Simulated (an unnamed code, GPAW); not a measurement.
# Optical response of a layer of Ga2SeO (model structure), part 2 of 2

A sheet has no bulk dielectric constant, so the results for Ga2SeO (model structure) are given per area. The structure is a model built here, which may or may not match a known phase. The cell is first relaxed with the unnamed code.

GPAW 26.7.0; DFT, PBE, plane-wave PAW (GPAW data sets), scalar-relativistic, RPA, optical limit.

So far: The structure; Relaxation.

## 3. Ground state

The self-consistent density comes first; it also tells whether there is a gap, which decides the occupations and the need for a Drude term.

This step: DFT, PBE, plane-wave PAW (GPAW data sets), scalar-relativistic, ground state (GPAW 26.7.0).

The cell differs from the one that the last finished run ended in (c 32.521 → 20.713 Å).

gs.py

```python
from ase import Atoms
from ase.dft.bandgap import bandgap
from gpaw import GPAW, PW, FermiDirac

atoms = Atoms(['Se', 'Ga', 'Ga', 'O'],
              cell=[[3.462786737600, 0.000000002893, 0.000000000000],
                    [-1.731393371306, 2.998861281203, 0.000000000000],
                    [0.000000000000, 0.000000000000, 20.713161880000]],
              scaled_positions=[[0.000000000000, 1.000000000000, 0.395298104600],
                                [0.666666666667, 0.333333333333, 0.579468193600],
                                [0.666666666667, 0.333333333333, 0.459385556700],
                                [0.000000000000, 1.000000000000, 0.604701895400]],
              pbc=[True, True, False])
atoms.calc = GPAW(mode=PW(400), xc='PBE', kpts={'size': (7, 7, 1), 'gamma': True},
                  occupations=FermiDirac(0.05), maxiter=150, txt='gs.txt')
print('energy (eV)', atoms.get_potential_energy())
print('Fermi level (eV)', atoms.calc.get_fermi_level())
print('valence electrons', atoms.calc.get_number_of_electrons())
print('gap (eV)', bandgap(atoms.calc, output=None)[0])
print('direct gap (eV)', bandgap(atoms.calc, direct=True, output=None)[0])
atoms.calc.write('gs.gpw')
```

Command:

```console
OMP_NUM_THREADS=1 python gs.py
```

Numbers of over 12 decimals in the logs are rounded to 6 here.

The log of the run:

```text
__  _  _
 | _ |_)|_||  |
 |__||  | ||/\| - 26.7.0

Versions:
  Python: 3.12.14
  ASE:    3.29.0
  Numpy:  2.5.5
  Scipy:  1.18.1
  Libxc:  7.0.0

Input parameters:
  mode=PW(ecut=400.0),
  kpts=MonkhorstPack(size=(7, 7, 1), gamma=True),
  maxiter=150,
  occupations=Occupations(name='fermi-dirac', width=0.05, fixmagmom=False),
  xc=XC(name='PBE')

Diagonalizing LCAO Hamiltonian
Converting LCAO to pw mode

        O

                Ga

        Se      Ga

Atoms  # Å, Bohr magnetons
|   | symbol |         x |        y |         z |    initial magnetic moments |
| 0 |     Se | -1.731393 | 2.998861 |  8.187874 | ( 0.0000,  0.0000,  0.0000) |
| 1 |     Ga |  1.731393 | 0.999620 | 12.002618 | ( 0.0000,  0.0000,  0.0000) |
| 2 |     Ga |  1.731393 | 0.999620 |  9.515327 | ( 0.0000,  0.0000,  0.0000) |
| 3 |      O | -1.731393 | 2.998861 | 12.525288 | ( 0.0000,  0.0000,  0.0000) |

Unit cell  # Å
| periodic |         x |        y |         z |   lengths |     angles |
|      yes |  3.462787 | 0.000000 |  0.000000 |  3.462787 |  90.000000 |
|      yes | -1.731393 | 2.998861 |  0.000000 |  3.462787 |  90.000000 |
|       no |  0.000000 | 0.000000 | 20.713162 | 20.713162 | 120.000000 |

Number of symmetries: 6
Symmetry operations  # r_c * U_cc + t_c -> r_c
|   | kind |            matrix            |
| 0 |  σ   |  1, 1, 0,  0,-1, 0,  0, 0, 1 |
| 1 |  E   |  1, 0, 0,  0, 1, 0,  0, 0, 1 |
| 2 |  C3  |  0, 1, 0, -1,-1, 0,  0, 0, 1 |
| 3 |  σ   |  0,-1, 0, -1, 0, 0,  0, 0, 1 |
| 4 |  σ   | -1, 0, 0,  1, 1, 0,  0, 0, 1 |
| 5 |  C3  | -1,-1, 0,  1, 0, 0,  0, 0, 1 |

BZ-sampling:
  Number of BZ points: 49
  Number of IBZ points: 8

  Monkhorst-Pack size: [7, 7, 1]
  Monkhorst-Pack shift: [0, 0, 0]

K-points  # in reciprocal-cell coordinates
|   |                                coordinates |     weight |
| 0 | (  0.00000000,   0.00000000,   0.00000000) | 0.02040816 |
| 1 | (  0.14285714,   0.00000000,   0.00000000) | 0.12244898 |
| 2 | (  0.28571429,  -0.14285714,   0.00000000) | 0.12244898 |
| 3 | (  0.28571429,   0.00000000,   0.00000000) | 0.12244898 |
| 4 | (  0.42857143,  -0.14285714,   0.00000000) | 0.24489796 |
| 5 | (  0.42857143,   0.00000000,   0.00000000) | 0.12244898 |
| 6 | (  0.42857143,   0.28571429,   0.00000000) | 0.12244898 |
| 7 | (  0.42857143,   0.42857143,   0.00000000) | 0.12244898 |

Plane wave coefficients: 3929
Cutoff: 400.0 eV

Spin-components: 1 (collinear spins)
Bands:           15
Projectors:      20
Spin-degeneracy: 2
Datatype:        complex128

Parallelization:
  kpt:    1
  domain: 1
  band:   1

Density:
  Valence electrons: 18.0
  Components: 1
  Grid points: [16 16 96]
  Charge: 0.0  # |e|

Potential:
  Grid points: [16 16 96]

species:
  Se:
    name:    Selenium
    id:
    Z:       34.0
    valence: 6
    core:    28
    charge:  0.0  # [|e|]
    compensation charges:
      type: gauss
      rc: 0.27  # [Å]
      lmax: 2
    cutoffs:
      filter: 1.77  # [Å]
      core: 2.67  # [Å]
    projectors
    | kind |    occ | energy [eV] | rcut [Å] |
    |   4s |  2.000 |     -17.277 |    0.847 |
    |   4p |  4.000 |      -6.512 |    1.005 |
    |    s |        |       9.935 |    0.847 |
    |    p |        |      20.699 |    1.005 |
    |    d |        |       0.000 |    0.847 |

    Using partial waves for Se as LCAO basis

  Ga:
    name:    Gallium
    id:
    Z:       31.0
    valence: 3
    core:    28
    charge:  0.0  # [|e|]
    compensation charges:
      type: gauss
      rc: 0.37  # [Å]
      lmax: 2
    cutoffs:
      filter: 2.06  # [Å]
      core: 4.17  # [Å]
    projectors
    | kind |    occ | energy [eV] | rcut [Å] |
    |   4s |  2.000 |      -8.945 |    1.164 |
    |   4p |  1.000 |      -2.580 |    1.164 |
    |    s |        |      18.266 |    1.164 |
    |    p |        |      24.631 |    1.164 |
    |    d |        |       0.000 |    1.164 |

    Using partial waves for Ga as LCAO basis

  O:
    name:    Oxygen
    id:
    Z:       8.0
    valence: 6
    core:    2
    charge:  0.0  # [|e|]
    compensation charges:
      type: gauss
      rc: 0.21  # [Å]
      lmax: 2
    cutoffs:
      filter: 1.17  # [Å]
      core: 0.83  # [Å]
    projectors
    | kind |    occ | energy [eV] | rcut [Å] |
    |   2s |  2.000 |     -23.961 |    0.688 |
    |   2p |  4.000 |      -9.029 |    0.598 |
    |    s |        |       3.251 |    0.688 |
    |    p |        |      18.182 |    0.598 |
    |    d |        |       0.000 |    0.619 |

    Using partial waves for O as LCAO basis

Reference energy: -173913.727490  # eV

eigensolver:
  PPCG
  Converge bands: occupied
  niter=2

density mixing:
  MSR1-Mixer
  Pratt-step length: 0.05
  Maximum mixing coefficient: 0.75
  Old densities: 10
  SVD Regularization: 0.005
  Good broyden scale: 1.0
  Trust region scale: 1.0
  Backstep threshold: 4.0
  History deletion threshold: 6.0
  Fourier metric: weight=20.0, sigma=0.015

occupation numbers:
  Fermi-Dirac:
    width: 0.0500  # eV

poisson solver:
  ecut: 3200.0  # eV

xc functional:
  name: PBE with 2 nearest neighbor stencil

convergence criteria:
- Maximum [total energy] change in last 3 cyles: 0.0005 eV / valence electron
- Maximum integral of absolute [dens]ity change: 0.0001 electrons / valence electron
- Maximum integral of absolute [eigenst]ate change: 4e-08 eV^2 / valence electron
maximum number of iterations: 150

SCF iterations
|iter     |      energy | eigst |  dens |
|iter:   1||  -17.259873 | -0.40 |       |
|iter:   2||  -16.876392 | -1.96 | -0.81 |
|iter:   3||  -15.976004 | -1.11 | -0.86 |
|iter:   4||  -15.978568 | -2.52 | -1.26 |
|iter:   5||  -15.987202 | -2.53 | -1.47 |
|iter:   6||  -15.930664 | -2.78 | -1.60 |
|iter:   7||  -15.929891 | -4.17 | -2.40 |
|iter:   8||  -15.929879c| -4.87 | -2.70 |
|iter:   9||  -15.929883c| -5.71 | -3.12 |
|iter:  10||  -15.929888c| -6.66 | -3.84 |
|iter:  11||  -15.929888c| -7.48c| -4.48c|

Converged in 11 steps
Energy contributions relative to reference atoms: (reference = -173913.727490)

Energy contributions:
  Kinetic:          29.409916
  Coulomb:         -24.367230
  Zero:             -0.109399
  External:          0.000000
  Xc:              -20.862880
  Entropy:          -0.000589
  Spinorbit:         0.000000
  ----------------------------
  Free energy:     -15.930183
  Extrapolated:    -15.929888

dipole moment: (-7.809461, -21.565744, 0.003185)  # |e|*Ang

Fermi level: -1.349
Eigenvalues  # (at kpt = [0.000, 0.000, 0.000])
| band index |      eig [eV] | occ [0-2] |
|          0 |       -20.442 |     2.000 |
|          1 |       -15.920 |     2.000 |
|          2 |        -8.603 |     2.000 |
|          3 |        -5.676 |     2.000 |
|          4 |        -5.006 |     2.000 |
|          5 |        -5.004 |     2.000 |
|          6 |        -3.569 |     2.000 |
|          7 |        -1.559 |     1.970 |
|          8 |        -1.559 |     1.970 |
|          9 |        -1.175 |     0.059 |
|         10 |         2.287 |     0.000 |
|         11 |         3.079 |     0.000 |
|         12 |         3.268 |     0.000 |
|         13 |         3.801 |     0.000 |
|         14 |         4.353 |     0.000 |

Gap: 0.384 eV
Transition (v -> c):
  (s=0, k=0, n=8, [0.00, 0.00, 0.00]) -> (s=0, k=0, n=9, [0.00, 0.00, 0.00])
No difference between direct/indirect transitions
vacuum-level: 3.478  # V

--- standard output ---
energy (eV) -15.929888
Fermi level (eV) -1.348936
valence electrons 18.0
gap (eV) 0.383947
direct gap (eV) 0.383947
```

Numbers from this step:

```
energy                 : -15.93 eV
Fermi energy           : -1.349 eV
gap on the k-mesh      : 0.3839 eV
direct gap on the mesh : 0.3839 eV
electrons              : 18
```

There is a gap, 0.38 eV on this mesh (points off the mesh can give less), so no carriers' term is needed.

## 4. Bands for the response

At the fixed density, many empty bands are solved on the mesh of the response, since the spectrum sums over them.

This step: DFT, PBE, plane-wave PAW (GPAW data sets), scalar-relativistic, bands at fixed density (GPAW 26.7.0).

nscf.py

```python
from ase.dft.bandgap import bandgap
from gpaw import GPAW, FermiDirac

calc = GPAW('gs.gpw').fixed_density(kpts={'size': (24, 24, 1), 'gamma': True}, nbands=56, convergence={'bands': 50},
                                    occupations=FermiDirac(0.001), txt='nscf.txt')
print('gap (eV)', bandgap(calc, output=None)[0])
print('direct gap (eV)', bandgap(calc, direct=True, output=None)[0])
print('top band over the Fermi level (eV)', min(calc.get_eigenvalues(kpt=k)[49] for k in range(len(calc.get_ibz_k_points()))) - calc.get_fermi_level())
calc.write('full.gpw', mode='all')
```

Command:

```console
OMP_NUM_THREADS=1 python nscf.py
```

The log of the run:

```text
Diagonalizing LCAO Hamiltonian
Converting LCAO to pw mode
convergence criteria:
- Maximum integral of absolute [eigenst]ate change: 4e-08 eV^2 / valence electron
maximum number of iterations: 150

SCF iterations
|iter     |      energy | eigst |  dens |
|iter:   1||             | +3.59 |       |
|iter:   2||             | +2.22 |       |
|iter:   3||             | +1.18 |       |
|iter:   4||             | -0.09 |       |
|iter:   5||             | -1.19 |       |
|iter:   6||             | -2.07 |       |
|iter:   7||             | -2.86 |       |
|iter:   8||             | -3.59 |       |
|iter:   9||             | -4.25 |       |
|iter:  10||             | -4.84 |       |
|iter:  11||             | -5.37 |       |
|iter:  12||             | -5.81 |       |
|iter:  13||             | -6.23 |       |
|iter:  14||             | -6.57 |       |
|iter:  15||             | -6.91 |       |
|iter:  16||             | -7.19 |       |
|iter:  17||             | -7.48c|       |
SCF steps: 17
  __  _  _
 | _ |_)|_||  |
 |__||  | ||/\| - 26.7.0

Versions:
  Python: 3.12.14
  ASE:    3.29.0
  Numpy:  2.5.5
  Scipy:  1.18.1
  Libxc:  7.0.0

Input parameters:
  mode=PW(ecut=400.0),
  convergence={'bands': 50},
  gpts=array([16, 16, 96]),
  kpts=MonkhorstPack(size=(24, 24, 1), gamma=True),
  maxiter=150,
  nbands=56,
  occupations=Occupations(name='fermi-dirac', width=0.001, fixmagmom=False),
  parallel={},
  xc=XC(name='PBE')

--- standard output ---
gap (eV) 0.383947
direct gap (eV) 0.383947
top band over the Fermi level (eV) 18.993489
```

## 5. Dielectric function, RPA

Transitions between filled and empty bands, summed over the zone, give the optical response, so mesh, band count and broadening shape it.

The induced potential is part of this response.

This step: DFT, PBE, plane-wave PAW (GPAW data sets), scalar-relativistic, RPA, optical limit (GPAW 26.7.0).

df.py

```python
from gpaw.response.df import DielectricFunction

df = DielectricFunction('full.gpw', frequencies={'type': 'nonlinear', 'domega0': 0.03, 'omega2': 8},
                        ecut=50,
                        eta=0.05,
                        nbands=50,
                        truncation='2D',
                        txt='df.txt')
for direction in ['x', 'z']:
    df.get_polarizability(xc='RPA', direction=direction, filename=f'df_{direction}.csv')
```

Command:

```console
OMP_NUM_THREADS=1 python df.py
```

The log of the run:

```text
Using integrator: PointIntegrator
NonLinearFrequencyDescriptor(from 0.000 to 40.525 eV, 437 points)
Nonperiodic BCs:  [False False  True]
Using integrator: PointIntegrator
NonLinearFrequencyDescriptor(from 0.000 to 40.525 eV, 437 points)
Nonperiodic BCs:  [False False  True]

Calculating chi0 body with:
    Ground state adapter containing:
    Number of spins: 1
    Number of kpoints: 576
    Number of irreducible kpoints: 61
    Number of completely occupied states: 9
    Number of partially occupied states: 9

    Linear response parametrization:
    q_c: [0.0, 0.0, 0.0]
    Number of frequency points: 437
    Planewave cutoff: 50.0
    Number of bands: 50
    Number of planewaves: 137
    Broadening (eta): 0.05

Integrating chi0 body.

Symmetries of q_c:
    Direct symmetries (Uq -> q): 6
    Indirect symmetries (TUq -> q): 6
In total 12 allowed symmetries.

61 groups of equivalent kpoints. 89.409722% reduction.

Integral kind: spectral function

Calculating chi0 optical extensions with:
    Ground state adapter containing:
    Number of spins: 1
    Number of kpoints: 576
    Number of irreducible kpoints: 61
    Number of completely occupied states: 9
    Number of partially occupied states: 9

    Linear response parametrization:
    Number of frequency points: 437
    Planewave cutoff: 50.0
    Number of bands: 50
    Number of planewaves: 137
    Broadening (eta): 0.05
Integrating chi0 head and wings.

Symmetries of q_c:
    Direct symmetries (Uq -> q): 6
    Indirect symmetries (TUq -> q): 6
In total 12 allowed symmetries.

61 groups of equivalent kpoints. 89.409722% reduction.

Integral kind: spectral function wings
```

This step gave:

* static polarisability along x: 4.774 Å

Some rows of df_x.csv (energy; Re and Im without local fields; Re and Im with them):

```text
0.000000, 5.181150, 0.000000, 4.774220, 0.000000
0.460735, 4.617873, 1.995842, 4.236246, 1.976299
0.943989, 4.049737, 0.274751, 3.613934, 0.278124
1.451455, 4.453213, 0.338360, 3.985407, 0.344432
1.984998, 5.351078, 0.364291, 4.784640, 0.360985
2.546682, 6.004201, 1.976709, 5.189304, 1.838502
3.138794, 3.667960, 3.369506, 3.196849, 2.946231
3.763875, 6.147314, 4.230819, 5.849439, 2.962217
4.424758, 2.291216, 8.197400, 2.403823, 7.117832
5.124608, 2.126159, 5.290368, 1.647452, 4.376155
5.866977, -0.874275, 6.317319, -0.428705, 5.506047
6.655862, -0.526410, 5.773377, 0.026684, 4.529854
7.495775, -2.798806, 3.450200, -1.782183, 3.527455
8.391833, -1.961669, 2.348803, -1.552360, 2.274388
9.349861, -1.637952, 1.593730, -1.352112, 1.544791
10.376517, -1.310966, 1.295276, -1.047465, 1.283856
11.479449, -1.262459, 0.992360, -1.029485, 0.996786
12.667487, -1.213969, 0.550347, -1.114822, 0.666176
13.950874, -0.940510, 0.377754, -0.895856, 0.454255
15.341572, -0.796588, 0.291894, -0.729199, 0.345575
16.853625, -0.630186, 0.255798, -0.553403, 0.290910
18.503643, -0.553946, 0.157552, -0.502051, 0.195447
```

The absorbance of the free sheet, E ∥ x has structure finer than the step of the table below, so its rows give means over 0.5 eV, whole bins alone (the curve runs from 0 to 19.0 eV). Peaks (eV: height): 2.78: 7.08, 4.56: 19.0, 5.17: 13.0, 5.71: 20.6, 6.71: 17.5, 7.21: 16.4, 8.33: 11.0.

Sum at mesh points, not converged in k; values under the direct gap are tails of Lorentzian lines. The absorbance of the free sheet, E ∥ x by photon energy; means over each step:

```tsv
photon energy (eV)	absorbance of the free sheet, E ∥ x (%)
0.5	0.408
1.0	0.233
1.5	0.192
2.0	0.443
2.5	3.47
3.0	5.96
3.5	3.94
4.0	9.12
4.5	16.9
5.0	11.3
5.5	13.9
6.0	15.7
6.5	14.7
7.0	14.3
7.5	13.9
8.0	10.0
8.5	9.85
9.0	8.51
9.5	7.40
10.0	7.22
10.5	7.57
11.0	6.40
11.5	6.92
12.0	6.45
12.5	5.99
13.0	4.69
13.5	4.83
14.0	3.77
14.5	3.49
15.0	3.30
15.5	3.05
16.0	2.86
16.5	2.74
17.0	2.85
17.5	2.63
18.0	2.63
18.5	2.30
```

The Im polarisability per area has structure finer than the step of the table below, so its rows give means over 0.5 eV, whole bins alone (the curve runs from 0 to 19.0 eV). Peaks (eV: height): E ∥ x 2.78: 4.32, 4.33: 8.20, 4.56: 8.19, 5.17: 4.57, 5.71: 7.28, 6.71: 5.03, 7.21: 4.32; E ∥ z 5.32: 0.223, 14.77: 0.874, 15.93: 1.23, 18.50: 1.02.

Sum at mesh points, not converged in k; values under the direct gap are tails of Lorentzian lines. Im polarisability per area against photon energy; means over each step:

```tsv
photon energy (eV)	E ∥ x (Å)	E ∥ z (Å)
0.5	1.31	4.1e-4
1.0	0.382	7.1e-4
1.5	0.202	0.00116
2.0	0.341	0.00307
2.5	2.24	0.0339
3.0	3.35	0.0611
3.5	1.85	0.0691
4.0	3.98	0.0317
4.5	7.24	0.0506
5.0	4.03	0.0676
5.5	4.70	0.109
6.0	4.98	0.0527
6.5	4.21	0.0871
7.0	3.78	0.0713
7.5	3.42	0.0849
8.0	2.21	0.0882
8.5	2.03	0.108
9.0	1.64	0.0837
9.5	1.33	0.126
10.0	1.23	0.163
10.5	1.23	0.248
11.0	0.979	0.289
11.5	1.02	0.250
12.0	0.905	0.290
12.5	0.805	0.308
13.0	0.595	0.303
13.5	0.592	0.329
14.0	0.441	0.448
14.5	0.393	0.676
15.0	0.358	0.771
15.5	0.319	0.963
16.0	0.289	1.17
16.5	0.269	1.11
17.0	0.272	1.04
17.5	0.243	0.867
18.0	0.236	0.860
18.5	0.200	0.990
```

## 6. Results

```yaml
static_polarisability_along_x: 4.77 Å
```

In words: At this level (PBE, RPA) the Ga2SeO sheet has a static in-plane polarisability of 4.77 Å and absorbs 1.2 % of green light at normal incidence. On the mesh the gap is 0.38 eV and the least direct gap 0.38 eV. Excitons and phonon-assisted transitions are missing; PBE gaps are as a rule too small, which pulls the onset down and the polarisability up. The curves end at 19 eV, about where the summed bands run out. GPAW gives the polarisability directly, with the Coulomb interaction cut off across the sheet. In this version of GPAW the matrix elements of the optical limit are incomplete, which can lower ε − 1 by up to a tenth where first-row anions or d states rule, and shift it by more in d metals. The sum runs over mesh points 0.09 Å⁻¹ apart with no interpolation, so peaks are partly noise of the mesh; over so small a direct gap single mesh points weigh heavily, so ε∞, n and their changes from run to run can be far off.

[Machine, clock and banner lines and Python warnings are left out of the logs.]

[Logs are printed without paths, hosts, clocks, repeated set-up lines and the standing remarks that a program may print on its own settings, such as how far it seeks lower states.]

[Hosts, paths, dates, database ids (printed as entryN), source tags and the programs' standing remarks are cut or masked in the printed files.]
